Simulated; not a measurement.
# Si3N4 (P6_3/m): Si_i (4-fold void), q = +2, part 2 of 2

Wanted: the geometry of Si_i (4-fold void) at charge +2 in Si3N4 (P6_3/m), and the states that it brings. We take a cell of 126 host atoms with 1 Si put in.

Plane-wave PAW DFT, PBEsol; relaxation and single points of a defect supercell at fixed charge in a uniform background.

So far: The starting structure; Geometry, PBEsol.

### Step 2. Geometry, PBEsol (continued)

Level of this step: plane-wave PAW DFT, PBEsol; relaxation of all atoms of a defect supercell at fixed charge in a uniform background; PAW set soft_1.

The steps of the relaxation:

| step | energy less that of the first step (eV) | largest force component (eV/Å) |
| --- | --- | --- |
| 1 | 0.0000 | 8.0124 |
| 2 | -4.6626 | 4.5295 |
| 3 | -6.8969 | 0.2409 |
| 4 | -6.9247 | 0.2025 |
| 5 | -6.8661 | 0.6308 |
| 6 | -6.9486 | 0.0505 |
| 7 | -6.9510 | 0.0378 |
| 8 | -6.9518 | 0.0233 |
| 9 | -6.9525 | 0.0111 |

Relaxation step 5 was tried and not accepted.

The atoms that moved most (Å, from the sites as typed, ahead of the random displacement, the mean shift of all atoms taken out):

| atom | dx | dy | dz | length |
| --- | --- | --- | --- | --- |
| Si127 | -0.322 | 0.157 | -0.356 | 0.505 |
| N29 | -0.133 | 0.029 | 0.041 | 0.142 |
| Si5 | 0.076 | 0.098 | -0.038 | 0.130 |
| N35 | -0.069 | -0.092 | -0.029 | 0.118 |
| Si11 | -0.059 | 0.089 | 0.022 | 0.109 |
| Si2 | 0.088 | -0.043 | 0.038 | 0.105 |
| N38 | 0.026 | -0.065 | 0.019 | 0.072 |
| Si16 | -0.064 | -0.011 | -0.005 | 0.065 |

The largest force component ends at 0.0111 eV/Å, within the tolerance of 0.02 eV/Å. The energy fell by 6.95 eV, counted from the randomly displaced start.

Neighbours of Si127 at the end:

| atom | distance (Å) |
| --- | --- |
| N35 | 2.168 |
| N29 | 2.209 |
| N38 | 2.484 |
| N25 | 2.488 |
| Si5 | 2.706 |
| N40 | 2.722 |
| Si2 | 2.728 |
| N31 | 2.748 |
| Si11 | 2.787 |

### Step 3. Levels and charges at this geometry

The relaxed structure is kept and the sampling changed to a 2×2×2 shifted mesh. This run also reports how far each state near the gap is spread.

The sampling is now a 2×2×2 shifted mesh.

File qp2.point/input.yaml:

```yaml
crystal:
  checkpoint: "../qp2.relax.run"
  host: checkpoint
total_charge: 2
basis:
  ecutwfc: 420
  xc_grid: 2
hamiltonian:
  xc: pbesol
  pseudopotentials: { kind: paw, paw: { folder: soft_1 }, xc_functional: pbe }
kpoints:
  mp_grid: { grid: [2, 2, 2], shift: [0.5, 0.5, 0.5] }
scf:
  occupations: { method: fermi_dirac, width: 0.01 }
  max_iter: 80
output:
  forces: true
  eigenvalues: true
  charged_corrections:
    epsilon: [4.29, 4.29, 4.37]
    static_epsilon: [8.29, 8.29, 8.25]
    defect_position: [0.353657, 0.639349, 0.218405]
  eigenstates: { localisation: true }
  populations: true
  band_densities: [{ bands: [v1, v1] }, { bands: [c1, c1] }]
  write_density: true
  write_potential: true
  volumetric_format: npy
  elf: true
checkpoint:
  read: "../qp2.relax.run"
  write: "../qp2.point.run"
  compress: false
  write_wavefunctions: false
  write_every: 100000
```

Started as:

```console
$ dft run input.yaml --threads 8 --pin off --max-ram 15073MiB --backend cpu --events-out ev --progress --plain --runs-dir out
```

Numbers of over 12 decimals in the logs are rounded to 6 here.

The log of the run:

```text
[...]
crystal.checkpoint: the structure is that of <dir>, a `relax` run, at its step 9: its result, under pbesol at a charge of 2 e; 127 atoms read, 0 with a starting moment; crystal.structure_sha256 for this input is
[...]
Crystal: 127 atoms, lattice volume = 1318.628 Å³
Basis set: ecut = 420 eV, 25805 PW (Γ), exchange–correlation on 180×180×120 points (8 copies of the dense FFT grid, shifted against one another)
Bands: 416, of which v1, the nominal top of the filled ones, is band 289 counted from 1 (288 counted from 0)
Symmetry: 1 space group operations
[...]
k-points: 4 of 8 (time reversal used)
[...]
Stability of the state it starts from, as read at its close in the unpolarized treatment: not read negative (Ritz values of 1 − χ₀K, real part plus size of imaginary part, from 1.1 to 2.4, by its mixing steps under no symmetry)
[...]
iter 1 solved again at ethr=4.78e-8 eV; its pass at ethr=3.10e-3 eV (dr2=2.76e-4 eV) is discarded
[...]
SCF iter   4: F=-61601.441856 eV  HF=-61601.441856 eV  |F-HF|=8.34e-9  |Δ(HF+E_count)|=   7.61e-9  Δρ=1.49e-6  dr2=3.47e-8  ethr=1.73e-11  ⟨swp⟩=14.8  Hψ=11818  notcnv=0
SCF 1 converged in 4 iterations: F = -61601.441856 eV  dr2 = 3.47e-8
[...]
SCF converged after 4 iterations
Free energy (F): -61601.441856 eV
[...]
Internal energy: -61601.441856 eV  (E = F + TS)
E sigma→0 (E₀):  -61601.441856 eV
Fermi energy:    9.297178 eV
[...]
--- Forces (eV/Å), atoms counted from 1 ---
  atom   1  Si    -0.00229495     0.00007199    -0.00116224
  atom   2  Si     0.00607025     0.00014040     0.00380107
  [... 2 atoms left out ...]
  atom   5  Si     0.00031551    -0.00204891    -0.00480979
  [... 5 atoms left out ...]
  atom  11  Si    -0.00411609    -0.00605719    -0.00384530
  [... 13 atoms left out ...]
  atom  25  N      0.00428007    -0.00137471     0.00263169
  [... 3 atoms left out ...]
  atom  29  N      0.00606156     0.00862119     0.00139726
  [... 5 atoms left out ...]
  atom  35  N     -0.00028575    -0.00775206    -0.00634050
  [... 2 atoms left out ...]
  atom  38  N      0.00003398    -0.00355431     0.00436634
  [... 8 atoms left out ...]
  atom  47  Si     0.00228735    -0.01130436     0.00724299
  [... 23 atoms left out ...]
  atom  71  N      0.00250984     0.00221250    -0.00013700
  [... 55 atoms left out ...]
  atom 127  Si    -0.00660036     0.00881542     0.00303354
  max |Σ_I F_I| component: 3.56e-5 eV/Å
[...]
F Makov-Payne    = n/a  (the rows are of the electrons' constant alone; dft place-levels tells what screens the charge)
[...]
--- Band table (eV) ---
[...]
[... further k-points left out ...]
--- Löwdin populations: 127 sites ---
  site symbol       q [e]
     0     Si      2.6328
     1     Si      2.6742
  [... 2 atoms left out ...]
     4     Si      2.6664
  [... 5 atoms left out ...]
    10     Si      2.6658
  [... 13 atoms left out ...]
    24      N      5.8456
  [... 3 atoms left out ...]
    28      N      5.8138
  [... 5 atoms left out ...]
    34      N      5.8172
  [... 2 atoms left out ...]
    37      N      5.8428
  [... 8 atoms left out ...]
    46     Si      2.6483
  [... 23 atoms left out ...]
    70      N      5.8810
  [... 55 atoms left out ...]
   126     Si      3.3196
  spilling = 0.013975 (of n_electrons = 578.000000)
--- Band densities, each state counted as filled ---
  window                                       electrons  max residual (eV)  cut levels
  bands: [v1, v1]                               2.000000             3.1e-9           0
  bands: [c1, c1]                               2.000000             2.5e-4           0
```

It took 1.9 min on 8 threads of Arm Neoverse V2, shared host; peak memory 9 GiB; 15 min of CPU time.

Under PBEsol at a 2×2×2 shifted mesh the largest force component on this structure is 0.01 eV/Å.

States next to the filling edge at the first k-point, on the run's own zero (eigenstates.tsv). The participation number counts the atoms that a state is spread over, of 127; bands count from 0.

| spin | band | energy (eV) | occupation | participation | largest share on | share |
| --- | --- | --- | --- | --- | --- | --- |
| both | 283 | 7.806 | 2.00 | 55.3 | N107 | 0.04 |
| both | 284 | 7.879 | 2.00 | 36.0 | N108 | 0.06 |
| both | 285 | 7.957 | 2.00 | 41.7 | N65 | 0.07 |
| both | 286 | 7.971 | 2.00 | 41.4 | N61 | 0.08 |
| both | 287 | 8.066 | 2.00 | 50.7 | N19 | 0.06 |
| both | 288 | 8.085 | 2.00 | 16.1 | Si127 | 0.18 |
| both | 289 | 10.427 | 0.00 | 3.5 | Si127 | 0.53 |
| both | 290 | 11.997 | 0.00 | 7.3 | Si127 | 0.34 |
| both | 291 | 12.267 | 0.00 | 9.0 | Si127 | 0.30 |
| both | 292 | 12.774 | 0.00 | 70.9 | Si86 | 0.04 |
| both | 293 | 12.804 | 0.00 | 76.1 | Si11 | 0.04 |

Under PBEsol at the first k-point of a 2×2×2 shifted mesh, the highest filled state is spread over 16 of 127 atoms, and the lowest empty one, 2.34 eV above it, is spread over 3 of 127 atoms.

Löwdin populations of the atoms near the centre, and their excess over far atoms of the same element, which can also hold differences between inequivalent host sites (the log counts sites from 0):

| atom | distance from the centre (Å) | electrons | excess |
| --- | --- | --- | --- |
| Si127 | 0.50 | 3.320 | 0.686 |
| N29 | 2.07 | 5.814 | -0.082 |
| N35 | 2.10 | 5.817 | -0.079 |
| N25 | 2.18 | 5.846 | -0.050 |
| Si2 | 2.31 | 2.674 | 0.041 |
| N71 | 2.53 | 5.881 | -0.015 |
| Si5 | 2.71 | 2.666 | 0.033 |
| N38 | 2.90 | 5.843 | -0.053 |

Smooth density of the highest filled band in the ab plane at fractional z = 0.218, through the centre, with atoms of Si and N within 0.45 Å of it.

Ten steps, logarithmic in the rise over the least value, from '0' (0.00 × 1e-2 Å⁻³) to '9' (7.72 × 1e-2 Å⁻³), each cell a mean:
```
0000000000122210001110256520000000000
0000000000111000122211222100000000000
0000000122200000011000000000000000000
0000012456322210012101322100000001100
0000024687653100012236542100000011100
1210124567632443136667531000000231001
5541011344257765147623210000000100013
9852112213688764134300001110000000148
8531011025787652011000011100000001368
2112100024665420000000000000000001233
0122001112211000010000000000000001100
0110013577532101210001100000000000000
0000013676321011100123210000000012100
0000026874100110000121100000000133200
1110246653013431000000000000001221001
2210233310157631000000000000000000012
2100011001356410000000000000000000112
0000000001121100000000000000000000011
0000000000000000000000000000000000000
0000000000000000000022100000000001100
0000000111100000000232100000000023310
0000002333100000002442000010000122210
0000012111001111012220012431000000000
0000000000122220000000147752000000000
```
Columns run along a (13.2 Å), rows up along b (13.2 Å). Atoms in or near the plane, at fractional coordinates: Si at (0.02, 0.81), Si at (0.35, 0.47), Si at (0.69, 0.14), Si at (0.19, 0.21), Si at (0.53, 0.89), Si at (0.86, 0.54), Si at (0.12, 0.65), Si at (0.46, 0.31), Si at (0.79, 0.98), N at (0.00, 0.67), N at (0.33, 0.33), N at (0.67, 0.00), N at (0.22, 0.46), N at (0.55, 0.12) and more.

Smooth density of the lowest empty band in the ab plane at fractional z = 0.218, through the centre, with atoms of Si and N within 0.45 Å of it.

Ten steps, logarithmic in the rise over the least value, from '0' (0.00 Å⁻³) to '9' (0.14 Å⁻³), each cell a mean:
```
0000000000000000012221000000000000000
0000000000000000112220000000000000000
0000000011100000000001111100000000000
0000001233100012332002332110000000000
0000012353320134421125543210000000000
0000011235412455325567542100000000000
0000000122146876236434321000000000000
0000000013579997312001100000000000000
1000012335799997420000000000000000001
0111022334689986410000000000000000000
0110011011356664111100000000000000000
0000001356313422321000000000000000000
0000001466300134320012100000000000000
0000135751000122100010000000000001000
0001355531001100000000000000000000000
0002333211123310000000000000000000000
0001111100001000000000000000000000000
0000000000000000000000000000000000000
0000000000000000000000000000000000000
0000000000000000000000000000000000000
0000000000000000000000000000000000000
0000000000000000000220000000000000000
0000000000000000000000000000000000000
0000000000000000000010001000000000000
```
Columns run along a (13.2 Å), rows up along b (13.2 Å). Atoms in or near the plane, at fractional coordinates: Si at (0.02, 0.81), Si at (0.35, 0.47), Si at (0.69, 0.14), Si at (0.19, 0.21), Si at (0.53, 0.89), Si at (0.86, 0.54), Si at (0.12, 0.65), Si at (0.46, 0.31), Si at (0.79, 0.98), N at (0.00, 0.67), N at (0.33, 0.33), N at (0.67, 0.00), N at (0.22, 0.46), N at (0.55, 0.12) and more.

ELF in the ab plane at fractional z = 0.218, through the centre, with atoms of Si and N within 0.45 Å of it. It is the smooth field of the valence electrons, not physical close to the nuclei.

Ten even steps from '0' (0.00) to '9' (0.90), each cell a mean:
```
0000111111122210001125887896233320000
0011110000111100134326886543454210111
2244420012332101355323321124432124653
2355310368885102443366520011111478886
2222104876884101235898841000026866884
5652137867852333358658730000148878853
9875258986447876688787411111147875348
5896224432699976566652122321012211477
7973233214999753111111122210000114897
5434553113786422111000011100123325887
1134421124442245421002333211255322321
0011113678863355410368886311353246642
0000158757962223113786786201234798884
0001378778733554126876873000148856872
1111268764369986337988630000378878620
3210122112686788323442100000256764112
2100001126976885233310000000011211122
1000134238976533454200010011111000011
2112454223321124431124542235431001233
4113442366520011112588874245531147887
3012247888851000147867973222201587688
1001378658730000268768743565214886786
0002688787311111268874358987426998752
0002467752123210123311576589523453200
```
Columns run along a (13.2 Å), rows up along b (13.2 Å). Atoms in or near the plane, at fractional coordinates: Si at (0.02, 0.81), Si at (0.35, 0.47), Si at (0.69, 0.14), Si at (0.19, 0.21), Si at (0.53, 0.89), Si at (0.86, 0.54), Si at (0.12, 0.65), Si at (0.46, 0.31), Si at (0.79, 0.98), N at (0.00, 0.67), N at (0.33, 0.33), N at (0.67, 0.00), N at (0.22, 0.46), N at (0.55, 0.12) and more.

### Step 4. What came out

```yaml
charge: +2
total_moment: none, the run has no spin polarisation
energy_gained_in_the_first_finished_relaxation_of_this_state_as_set_up: 6.95 eV, from the start as set up
largest_displacement_from_the_places_given_at_the_start: 0.51 Å
neighbours_of_si127: N 2.17, N 2.21, N 2.48, N 2.49, Si 2.71, N 2.72, Si 2.73, N 2.75 Å
highest_filled_state_at_the_first_k_point: spread over 16 of 127 atoms
lowest_empty_state_at_the_first_k_point: 2.34 eV above it, spread over 3 of 127 atoms
```

In words: At charge +2 the cell relaxes by 6.95 eV from its start (a figure that depends in part on that start) in its first finished relaxation; after the last one (PBEsol) atoms stand up to 0.51 Å from the places given at the start; at the first k-point the highest filled state is spread over 16 of 127 atoms and the lowest empty one lies 2.34 eV above it. The energy fell by 6.953 eV from the randomly displaced start; against the sites as typed, Si127 ends farthest off, by 0.51 Å, once the mean shift is taken out. Limits: the images are only 8.7 Å apart; PBEsol makes the gap too small and tends to spread out bound carriers.

[Logs are printed without paths, hosts, clocks, repeated set-up lines and the standing remarks that a program may print on its own settings, such as how far it seeks lower states.]

[Hosts, paths, dates, database ids (printed as entryN), source tags and the programs' standing remarks are cut or masked in the printed files.]

[A defect's name tells the site on which it was built; relaxed atoms can leave that site.]

[For some hosts the program warned that the k-mesh of the response run may be too coarse for force constants and the static dielectric constant; such warnings are not shown here.]
